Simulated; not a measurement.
# The vacancy V_Cs in CsHgF3 (Pm-3m) at charge +1

Aim: the structure, spin and electronic states of V_Cs in CsHgF3 (Pm-3m) with charge +1. The model is a cell of 40 host atoms with 1 Cs taken out.

Main program and level: unnamed code; plane-wave PAW DFT, PBEsol and LDA; relaxation and single points of a defect supercell at fixed charge in a uniform background.

## 1. The starting structure

The cell holds 39 atoms: 7 Cs, 8 Hg and 24 F. Its edges and angles: a = 9.143 Å, b = 9.143 Å, c = 9.143 Å, α = 90.0°, β = 90.0°, γ = 90.0°. It derives from CsHgF3 (space group Pm-3m). Nearest the centre at fractional (0.500, 0.500, 0.500): F39 at 3.23 Å, F28 at 3.23 Å, F35 at 3.23 Å, F29 at 3.23 Å, F19 at 3.23 Å, F20 at 3.23 Å, F15 at 3.23 Å, F9 at 3.23 Å. The cell carries charge +1.

The host's dielectric constants go in as inputs: 3.33 for the electrons alone, 15.26 with the ions, computed on the host (DFPT, PBEsol).

The cell's shortest repeat is 9.1 Å.

## 2. Relaxation, PBEsol

Random displacements of about 0.08 Å break the site symmetry at the start, so that the relaxation can reach a distorted minimum if there is one. Forces are taken at the zone centre alone. The cell holds 1 electron fewer than the neutral one, with a uniform background that keeps it neutral on the whole.

qp1.relax/input.yaml reads:

```yaml
crystal:
  lattice:
    - [9.1429157, 0.0, 0.0]
    - [0.0, 9.1429157, 0.0]
    - [0.0, 0.0, 9.1429157]
  atoms:
    - { symbol: Cs, position: [0.0, 0.0, 0.0] }
    - { symbol: Hg, position: [0.25, 0.25, 0.25] }
    - { symbol: F, position: [0.0, 0.25, 0.25] }
    - { symbol: F, position: [0.25, 0.25, 0.0] }
    - { symbol: F, position: [0.25, 0.0, 0.25] }
    - { symbol: Cs, position: [0.0, 0.0, 0.5] }
    - { symbol: Hg, position: [0.25, 0.25, 0.75] }
    - { symbol: F, position: [0.0, 0.25, 0.75] }
    - { symbol: F, position: [0.25, 0.25, 0.5] }
    - { symbol: F, position: [0.25, 0.0, 0.75] }
    - { symbol: Cs, position: [0.0, 0.5, 0.0] }
    - { symbol: Hg, position: [0.25, 0.75, 0.25] }
    - { symbol: F, position: [0.0, 0.75, 0.25] }
    - { symbol: F, position: [0.25, 0.75, 0.0] }
    - { symbol: F, position: [0.25, 0.5, 0.25] }
    - { symbol: Cs, position: [0.0, 0.5, 0.5] }
    - { symbol: Hg, position: [0.25, 0.75, 0.75] }
    - { symbol: F, position: [0.0, 0.75, 0.75] }
    - { symbol: F, position: [0.25, 0.75, 0.5] }
    - { symbol: F, position: [0.25, 0.5, 0.75] }
    - { symbol: Cs, position: [0.5, 0.0, 0.0] }
    - { symbol: Hg, position: [0.75, 0.25, 0.25] }
    - { symbol: F, position: [0.5, 0.25, 0.25] }
    - { symbol: F, position: [0.75, 0.25, 0.0] }
    - { symbol: F, position: [0.75, 0.0, 0.25] }
    - { symbol: Cs, position: [0.5, 0.0, 0.5] }
    - { symbol: Hg, position: [0.75, 0.25, 0.75] }
    - { symbol: F, position: [0.5, 0.25, 0.75] }
    - { symbol: F, position: [0.75, 0.25, 0.5] }
    - { symbol: F, position: [0.75, 0.0, 0.75] }
    - { symbol: Cs, position: [0.5, 0.5, 0.0] }
    - { symbol: Hg, position: [0.75, 0.75, 0.25] }
    - { symbol: F, position: [0.5, 0.75, 0.25] }
    - { symbol: F, position: [0.75, 0.75, 0.0] }
    - { symbol: F, position: [0.75, 0.5, 0.25] }
    - { symbol: Hg, position: [0.75, 0.75, 0.75] }
    - { symbol: F, position: [0.5, 0.75, 0.75] }
    - { symbol: F, position: [0.75, 0.75, 0.5] }
    - { symbol: F, position: [0.75, 0.5, 0.75] }
  host:
    repeats: [2, 2, 2]
    atoms:
      - { symbol: Cs, position: [0.0, 0.0, 0.0] }
      - { symbol: Hg, position: [0.5, 0.5, 0.5] }
      - { symbol: F, position: [0.0, 0.5, 0.5] }
      - { symbol: F, position: [0.5, 0.5, 0.0] }
      - { symbol: F, position: [0.5, 0.0, 0.5] }
total_charge: 1
basis:
  ecutwfc: 420
  xc_grid: 2
hamiltonian:
  xc: pbesol
kpoints:
  mp_grid: { grid: [1, 1, 1] }
scf:
  occupations: { method: fixed }
  max_iter: 60
output:
  forces: true
  charged_corrections:
    epsilon: 3.33
    static_epsilon: 15.26
    defect_position: [0.5, 0.5, 0.5]
relax:
  f_tol: 0.01
  max_steps: 80
  random_displacement: { amplitude: 0.08, seed: 7924 }
checkpoint:
  write: "../qp1.relax.run"
  compress: false
  write_wavefunctions: true
  write_every: 100000
```

Command:

```sh
$ dft run input.yaml --threads 4 --pin off --max-ram 6594MiB --backend cpu --events-out ev --progress --plain --runs-dir out
```

Numbers of over 12 decimals in the logs are rounded to 6 here.

Log:

```text
[... repeated set-up lines and file paths are left out, and long positions are rounded to six places ...]
Engine: dft, aarch64-unknown-linux-gnu
Pseudopotentials: kind: paw
Pseudopotential: Cs, paw, valence charge 9, recommended cutoff 420 eV (normal), Cs.paw
Pseudopotential: Hg, paw, valence charge 20, recommended cutoff 420 eV (normal), Hg.paw
Pseudopotential: F, paw, valence charge 7, recommended cutoff 420 eV (normal), F.paw
Functional definition: PBEsol
  exchange = pbesol_x
  correlation = pbesol_c
Crystal: 39 atoms, lattice volume = 764.283 Å³
Basis set: ecut = 420 eV, 14939 PW (Γ), exchange–correlation on 128×128×128 points (8 copies of the dense FFT grid, shifted against one another)
Bands: 234, of which v1, the nominal top of the filled ones, is band 195 counted from 1 (194 counted from 0)
Symmetry: 1 space group operations
k-points: 1
Non-local potential: Cs, projectors of the file, l = 0: 3, l = 1: 2, l = 2: 2, l = 3: 2
Non-local potential: Hg, projectors of the file, l = 0: 3, l = 1: 2, l = 2: 2, l = 3: 1
Non-local potential: F, projectors of the file, l = 0: 2, l = 1: 2, l = 2: 1
PAW form: soft (Blöchl's): semilocal exchange-correlation on the pseudo side does not see the compensation charge
PAW frozen core: Cs, regenerated for the run's functional, and the local potential with it (the file was generated under x = pbe(κ = 0.804, μ = 0.219515), c = pbe(β = 0.066725))
PAW frozen core: Hg, regenerated for the run's functional, and the local potential with it (the file was generated under x = pbe(κ = 0.804, μ = 0.219515), c = pbe(β = 0.066725))
PAW frozen core: F, regenerated for the run's functional, and the local potential with it (the file was generated under x = pbe(κ = 0.804, μ = 0.219515), c = pbe(β = 0.066725))
PAW one-centre angular grid: Cs, 194 points (default); XC on 64 Gauss nodes
PAW one-centre angular grid: Hg, 590 points (default); XC on 64 Gauss nodes
PAW one-centre angular grid: F, 110 points (default); XC on 64 Gauss nodes
Initial density: superposition of atomic densities (neutral atoms scaled as one to the charged cell's electrons: chi_scale 0, normalization atom), corrected by the library's trained network
Initial wavefunctions: pseudopotential atomic-orbital guess
Functional: x = pbesol(κ = 0.804, μ = 0.123457), c = pbesol(β = 0.046)
SCF iter   1: F=—  HF=-167667.683823 eV  |F-HF|=—  |Δ(HF+E_count)|=         —  Δρ=2.09e-2  dr2=3.95e0  ethr=1.77e-3  ⟨swp⟩=4.0  Hψ=693  notcnv=0  defer=34
preconditioner: auto → Resta (q_TF=auto, 2.439 Å⁻¹)  ε∞=4.1  [insulator: Δε(μ)=0.071 eV  Ē_g=13.820 eV  n_scr=178 (ndim 8)  ℏωp=24.3 eV  f_vac=0.112  ε∞_Penn≈4.1]
SCF iter   2: F=—  HF=-167668.665711 eV  |F-HF|=—  |Δ(HF+E_count)|=   9.82e-1  Δρ=3.00e-2  dr2=8.52e0  ethr=1.01e-3  ⟨swp⟩=2.0  Hψ=425  notcnv=0  defer=37
SCF iter   3: F=—  HF=-167667.828991 eV  |F-HF|=—  |Δ(HF+E_count)|=   8.37e-1  Δρ=2.22e-2  dr2=4.86e0  ethr=1.01e-3  ⟨swp⟩=2.0  Hψ=302  notcnv=0  defer=37
SCF iter   4: F=—  HF=-167667.578895 eV  |F-HF|=—  |Δ(HF+E_count)|=   2.50e-1  Δρ=1.85e-2  dr2=3.54e0  ethr=1.01e-3  ⟨swp⟩=1.0  Hψ=203  notcnv=0  defer=37
SCF iter   5: F=—  HF=-167667.602866 eV  |F-HF|=—  |Δ(HF+E_count)|=   2.40e-2  Δρ=1.99e-2  dr2=4.17e0  ethr=9.08e-4  ⟨swp⟩=1.0  Hψ=260  notcnv=0  defer=32
SCF iter   6: F=—  HF=-167667.453620 eV  |F-HF|=—  |Δ(HF+E_count)|=   1.49e-1  Δρ=1.60e-2  dr2=2.28e0  ethr=9.08e-4  ⟨swp⟩=1.0  Hψ=203  notcnv=0  defer=32
SCF iter   7: F=—  HF=-167667.442259 eV  |F-HF|=—  |Δ(HF+E_count)|=   1.14e-2  Δρ=1.64e-2  dr2=2.76e0  ethr=5.84e-4  ⟨swp⟩=1.0  Hψ=203  notcnv=0  defer=32
SCF iter   8: F=—  HF=-167667.441060 eV  |F-HF|=—  |Δ(HF+E_count)|=   1.20e-3  Δρ=1.49e-2  dr2=2.21e0  ethr=5.84e-4  ⟨swp⟩=1.0  Hψ=203  notcnv=0  defer=33
SCF iter   9: F=—  HF=-167667.418233 eV  |F-HF|=—  |Δ(HF+E_count)|=   2.28e-2  Δρ=1.57e-2  dr2=2.47e0  ethr=5.68e-4  ⟨swp⟩=1.0  Hψ=260  notcnv=0  defer=31
[...]
SCF iter  54: F=—  HF=-167667.377671 eV  |F-HF|=—  |Δ(HF+E_count)|=   3.43e-3  Δρ=1.08e-2  dr2=9.44e-1  ethr=1.37e-4  ⟨swp⟩=1.0  Hψ=203  notcnv=0  defer=31
SCF iter  55: F=—  HF=-167667.379938 eV  |F-HF|=—  |Δ(HF+E_count)|=   2.27e-3  Δρ=1.11e-2  dr2=1.07e0  ethr=1.37e-4  ⟨swp⟩=1.0  Hψ=203  notcnv=0  defer=31
SCF iter  56: F=—  HF=-167667.375917 eV  |F-HF|=—  |Δ(HF+E_count)|=   4.02e-3  Δρ=1.09e-2  dr2=9.93e-1  ethr=1.37e-4  ⟨swp⟩=1.0  Hψ=203  notcnv=0  defer=31
SCF iter  57: F=—  HF=-167667.375287 eV  |F-HF|=—  |Δ(HF+E_count)|=   6.30e-4  Δρ=1.14e-2  dr2=1.10e0  ethr=1.37e-4  ⟨swp⟩=1.0  Hψ=203  notcnv=0  defer=31
SCF iter  58: F=—  HF=-167667.383154 eV  |F-HF|=—  |Δ(HF+E_count)|=   7.87e-3  Δρ=1.21e-2  dr2=1.40e0  ethr=1.37e-4  ⟨swp⟩=1.0  Hψ=441  notcnv=0
SCF iter  59: F=—  HF=-167667.377763 eV  |F-HF|=—  |Δ(HF+E_count)|=   5.39e-3  Δρ=1.32e-2  dr2=1.88e0  ethr=1.37e-4  ⟨swp⟩=1.0  Hψ=441  notcnv=0
SCF iter  60: F=—  HF=-167667.375335 eV  |F-HF|=—  |Δ(HF+E_count)|=   2.43e-3  Δρ=1.33e-2  dr2=1.92e0  ethr=1.37e-4  ⟨swp⟩=1.0  Hψ=441  notcnv=0
Error: did not converge after 60 iterations: dr2 = 1.92e0 (threshold 2.50e-6), under the density mixer `msr1`, which `scf.mixing.algorithm: auto` chose by the deck's other keys (type `scf.mixing.algorithm: msr1` to keep it); [...]
```

Elapsed: 13 s, on 4 threads of Arm Neoverse V2, shared host; peak memory 0.82 GiB.

Reading the cycles: dr2 is the Hartree energy of the density residual (eV), the measure of convergence; HF is the Harris–Foulkes estimate of the energy, which meets the free energy F at convergence.

Residual by cycle:

cycle, log10 residual and a bar from the least value:
```
        1        0.6 ##############################
        6        0.4 #####################
       12        0.0 ########
       17        0.4 #######################
       22        0.0 #########
       28        0.3 ####################
       33        0.1 ############
       39        0.1 ##########
       44       -0.2 
       49        0.2 #################
       55        0.0 #########
       60        0.3 ##################
```

The run stopped without converging, so none of its numbers is a property of the system.

After 60 cycles the residual stands at 1.9, against 2.3 at cycle 31 and a least value of 0.54. The cap of 60 cycles in the input ended the loop.

The program's message: “Error: did not converge after 60 iterations: dr2 = 1.92e0 (threshold 2.50e-6), under the density mixer `msr1`, which `scf.mixing.algorithm: auto` chose by the deck's other keys (type `scf.mixing.algor …”

[end of part 1 of 3]

[Logs are printed without paths, hosts, clocks, repeated set-up lines and the standing remarks that a program may print on its own settings, such as how far it seeks lower states.]

[Hosts, paths, dates, database ids (printed as entryN), source tags and the programs' standing remarks are cut or masked in the printed files.]

[A defect's name tells the site on which it was built; relaxed atoms can leave that site.]

[For some hosts the program warned that the k-mesh of the response run may be too coarse for force constants and the static dielectric constant; such warnings are not shown here.]
